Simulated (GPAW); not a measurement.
Planning a run of GPAW 26.7.0 on H6PbCNCl3 (Pm). The input:

```python
import json
import numpy as np
from gpaw.mpi import world
from ase import Atoms
from gpaw import GPAW, PW, FermiDirac

atoms = Atoms(['H', 'H', 'H', 'H', 'H', 'H', 'Pb', 'C', 'N', 'Cl', 'Cl', 'Cl'],
    cell=[[5.7528320000, 0.0000000000, 0.0000000000],
      [0.0000000000, 5.7646710000, 0.0000000000],
      [-0.0026040000, 0.0000000000, 5.8552010000]],
    scaled_positions=[[0.8794760000, 0.5000000000, 0.7904230000],
      [0.8132520000, 0.3440720000, 0.0473870000],
      [0.8132520000, 0.6559280000, 0.0473870000],
      [0.2296610000, 0.3543160000, 0.9785380000],
      [0.2296610000, 0.6456840000, 0.9785380000],
      [0.1709570000, 0.5000000000, 0.2164120000],
      [0.4739880000, 0.0000000000, 0.4838740000],
      [0.8942680000, 0.5000000000, 0.9768480000],
      [0.1449320000, 0.5000000000, 0.0407310000],
      [0.4278910000, 0.0000000000, 0.9755580000],
      [0.4291920000, 0.5000000000, 0.5200360000],
      [0.9718260000, 0.0000000000, 0.4396600000]],
    pbc=(True, True, True))
calc = GPAW(mode=PW(600),
    xc='LDA',
    kpts={'size': (4, 4, 4), 'gamma': True},
    occupations=FermiDirac(0.001),
    nbands=-12,
    convergence={'density': 1e-6, 'bands': -3},
    maxiter=100,
    txt='gs.txt')
atoms.calc = calc
res = {'energy': atoms.get_potential_energy()}
kpts = calc.get_ibz_k_points()
res['kpts'] = kpts
res['eigenvalues'] = [calc.get_eigenvalues(kpt=k) for k in range(len(kpts))]
res['n_electrons'] = calc.get_number_of_electrons()
calc.write('gs.gpw')

if world.rank == 0:
    with open('result.json', 'w') as f:
        json.dump(res, f, default=lambda x: x.tolist())
```

```sh
mpirun -n 4 gpaw python run.py
```

Question: How long will it take on 4 MPI ranks of Intel Xeon Platinum 8488C (Sapphire Rapids), shared host, and how much memory?

It took 2.8 min; on shared hardware allow 83 s to 5.5 min. Peak host memory was 1.2 GiB.

[Paths, hosts, dates, memory and timing lines, banners, echoed tables and standing remarks are left out of the program output.]

[Logs are printed without paths, hosts, clocks, repeated set-up lines and the standing remarks that a program may print on its own settings, such as how far it seeks lower states.]

[Runs of the session that timed out or met a known fault of the program may be left out.]

[Hosts, paths, dates, database ids (printed as entryN), source tags and the programs' standing remarks are cut or masked in the printed files.]
